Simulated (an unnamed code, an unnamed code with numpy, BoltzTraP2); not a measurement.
# Strain and the band edges of CrAgS2, part 2 of 2

What does a small strain do to the gap and valleys of CrAgS2?

unnamed code; DFT PBEsol, scalar-relativistic, plane waves, PAW.

So far. Step 5 (Strained cell: uniform, -0.5 %): The pressure is -2.20 GPa.

The database entry behind the starting cell differs from later determinations by our own check (c about 0.3 % short), so it need not match the best structure at ambient conditions.

### 9. Strained cell: along z, -0.5 %

The same strain reversed: the difference of the two runs gives the linear term.

The cell differs from the one that the last finished run ended in (a 7.152 → 7.087 Å, b 7.152 → 7.087 Å, c 7.152 → 7.087 Å, α 28.3 → 28.6°, β 28.3 → 28.6°, γ 28.3 → 28.6°).

Input file input.yaml:

```yaml
crystal:
  lattice:
    - [1.7486999286, 1.0096122079, 6.7928650245]
    - [-1.7486999286, 1.0096122079, 6.7928650245]
    - [0.0, -2.0192249157, 6.792864951]
  atoms:
    - { symbol: Cr, position: [0.9991690172, -0.0008309828, -0.0008309828], spin: 2.9 }
    - { symbol: Ag, position: [0.8456963876, 0.8456963876, 0.8456963876] }
    - { symbol: S, position: [0.7269089691, 0.7269089691, 0.7269089691] }
    - { symbol: S, position: [0.2668256262, 0.2668256262, 0.2668256262] }
kpoints:
  mp_grid: { grid: [9, 9, 9] }
hamiltonian:
  xc: pbesol
scf:
  occupations: { method: gaussian, width: 0.01 }
  n_extra_bands: 7
output:
  forces: true
  stress: true
  eigenvalues: true
  populations: true
  eigenstates:
    kpoints:
      - [-0.249284899, 0.341407955, 0.341407955]
      - [0.341407955, -0.249284899, 0.341407955]
      - [0.341407955, 0.341407955, -0.249284899]
      - [0.0, 0.5, 0.5]
      - [0.5, 0.0, 0.5]
      - [0.5, 0.5, 0.0]
      - [-0.200821709, -0.200821709, -0.480354393]
      - [-0.200821709, -0.480354393, -0.200821709]
      - [-0.480354393, -0.200821709, -0.200821709]
      - [0.0, -0.173294225, 0.173294225]
      - [-0.173294225, 0.0, 0.173294225]
      - [-0.173294225, 0.173294225, 0.0]
  write_potential: true
  volumetric_format: npy
magnetization:
  spin_polarized: true
relax:
  adjacent_minimum: "off"
  f_tol: 0.002
  max_steps: 30
```

The run is started by

```console
dft run input.yaml --threads 2 --pin off --max-ram 5120MiB --backend cpu --events-out ev --progress --plain --runs-dir out
```

Run time: 50 s. Hardware: 2 threads of Intel Xeon 6975P-C (Granite Rapids), shared host; peak memory 0.68 GiB; 94 s of CPU time.

From the run's Fermi level; bands 1 to 45 are filled; both spin channels merged, filled and empty levels each in order. Levels at the listed points:

```csv
k1,k2,k3,band 43 (eV),band 44 (eV),band 45 (eV),band 46 (eV),band 47 (eV),band 48 (eV)
-0.2493,0.3414,0.3414,-1.52,-0.9421,-0.7559,0.3051,1.058,1.876
0.3414,-0.2493,0.3414,-1.52,-0.9421,-0.7559,0.3051,1.058,1.876
0.3414,0.3414,-0.2493,-1.52,-0.9421,-0.7559,0.3051,1.058,1.876
0,0.5,0.5,-1.422,-1.054,-0.8909,0.3115,1.881,1.909
0.5,0,0.5,-1.422,-1.054,-0.8909,0.3115,1.881,1.909
0.5,0.5,0,-1.422,-1.054,-0.8909,0.3115,1.881,1.909
-0.2008,-0.2008,-0.4804,-1.389,-0.5349,-0.408,0.3802,0.5153,1.589
-0.2008,-0.4804,-0.2008,-1.389,-0.5349,-0.408,0.3802,0.5153,1.589
-0.4804,-0.2008,-0.2008,-1.389,-0.5349,-0.408,0.3802,0.5153,1.589
0,-0.1733,0.1733,-1.082,-0.8409,-0.2783,0.7412,1.12,1.515
-0.1733,0,0.1733,-1.082,-0.8409,-0.2783,0.7412,1.12,1.515
-0.1733,0.1733,0,-1.082,-0.8409,-0.2783,0.7412,1.12,1.515
```

### 10. Deformation potentials

Levels of different cells share no zero. Differences between bands need none; single edges are taken against a deep semicore band.

This step: DFT PBEsol, scalar-relativistic, plane waves, PAW (unnamed code with numpy post-processing).

Numbers from this step:

```
modulus for uniform scaling (Voigt)     : 76.9 GPa
conduction volume potential             : -0.562 eV, from the deepest semicore band
valence volume potential                : -4.564 eV, from the deepest semicore band
longitudinal constants                  : 112.8, 112.8, 154.7 GPa, along x, y and z of the run's Cartesian frame, ions relaxed
effective acoustic potentials           : 1.84, 4.48 eV, electrons and holes, as the scattering model takes them: the volume part, with a shear part where a uniaxial potential or b and d were obtained; below cubic symmetry the r.m.s. over the strain directions that were run, each counted once
bulk modulus                            : 74.1 GPa
volume deformation potential of the gap : 4.002 eV, dE_gap/dlnV
pressure coefficient of the gap         : -60.8 meV/GPa
```

Central differences at +-0.005; hydro per unit volume strain; mean over a degenerate set; potential at the nuclei: smooth potential under a Gaussian of 0.2 Å, mean over atoms; neither reference gives absolute potentials. Deformation, by row:

```csv
strain,band,point,kx (Å⁻¹),ky (Å⁻¹),kz (Å⁻¹),"dE/d(strain), from the electrostatic potential at the nuclei (eV)",the same from the deepest semicore band (eV),lowest branch less the mean (eV),highest branch less the mean (eV)
hydro,conduction,"(-0.75,-0.34,-0.34)",0.735,0.425,0.44,-,-0.562,-,-
hydro,conduction,F,0.898,0.519,-0.307,-,-0.527,-,-
hydro,conduction,"(0.2,0.2,0.48)",0,0.58,-0.271,-,-5.43,-,-
hydro,valence,"(0,0.17,-0.17)",0.311,-0.539,0,-,-4.564,-,-
xx,conduction,"(-0.75,-0.34,-0.34)",0.735,0.425,0.44,-,-0.396,-,-
xx,conduction,"(-0.75,-0.34,-0.34)",0,-0.849,0.44,-,1.822,-,-
xx,conduction,F,0.898,0.519,-0.307,-,-0.496,-,-
xx,conduction,F,0,-1.037,-0.307,-,1.836,-,-
xx,conduction,"(0.2,0.2,0.48)",0,0.58,-0.271,-,-4.252,-,-
xx,conduction,"(0.2,0.2,0.48)",0.502,-0.29,-0.271,-,-5.594,-,-
xx,valence,"(0,0.17,-0.17)",0.311,-0.539,0,-,-5.293,-,-
xx,valence,"(0,0.17,-0.17)",-0.623,0,0,-,-3.963,-,-
zz,conduction,"(-0.75,-0.34,-0.34)",0.735,0.425,0.44,-,-2.365,-,-
zz,conduction,F,0.898,0.519,-0.307,-,-2.133,-,-
zz,conduction,"(0.2,0.2,0.48)",0,0.58,-0.271,-,-6.001,-,-
zz,valence,"(0,0.17,-0.17)",0.311,-0.539,0,-,-4.019,-,-
```

One per cent more volume, by uniform scaling, moves the gap of 0.59 eV by +40 meV.

### 11. Outcome

```json
{
  "modulus for uniform scaling (Voigt)": "76.9 GPa",
  "conduction volume potential": "-0.562 eV, from the deepest semicore band",
  "valence volume potential": "-4.564 eV, from the deepest semicore band",
  "longitudinal constants": "112.8, 112.8, 154.7 GPa, along x, y and z of the run's Cartesian frame, ions relaxed",
  "effective acoustic potentials": "1.84, 4.48 eV, electrons and holes, as the scattering model takes them: the volume part, with a shear part where a uniaxial potential or b and d were obtained; below cubic symmetry the r.m.s. over the strain directions that were run, each counted once",
  "bulk modulus": "74.1 GPa",
  "volume deformation potential of the gap": "4.002 eV, dE_gap/dlnV",
  "pressure coefficient of the gap": "-60.8 meV/GPa"
}
```

What this shows: The gap changes by 4.00 eV per unit of uniform volume strain, and by -61 meV per GPa of hydrostatic pressure. Uniform shrinking of the cell narrows the gap. Pressure strains the axes unevenly, so the pressure coefficient follows from the strain along each axis and is not the volume potential over the bulk modulus. Differences between bands need no reference. Shifts of a single edge depend on the reference, and the one used here is not absolute. Spin–orbit coupling is left out, which can shift and split bands of the heavier elements. The cell is held at the given size, where this functional leaves a pressure of -3.4 GPa; gaps, masses and elastic constants belong to that cell. The cell carries a net moment that comes from the starting order; the ground state may order otherwise, with other bands. Below cubic symmetry pressure strains the axes unequally, so the pressure coefficient is built from the potentials along the axes and differs from −a/B. With a net moment the two band edges can belong to opposite spins, so this gap need not be an optical one.

[Launcher and loader lines and one remark on files are left out of these logs.]

[Logs are printed without paths, hosts, clocks, repeated set-up lines and the standing remarks that a program may print on its own settings, such as how far it seeks lower states.]

[Hosts, paths, dates, database ids (printed as entryN), source tags and the programs' standing remarks are cut or masked in the printed files.]
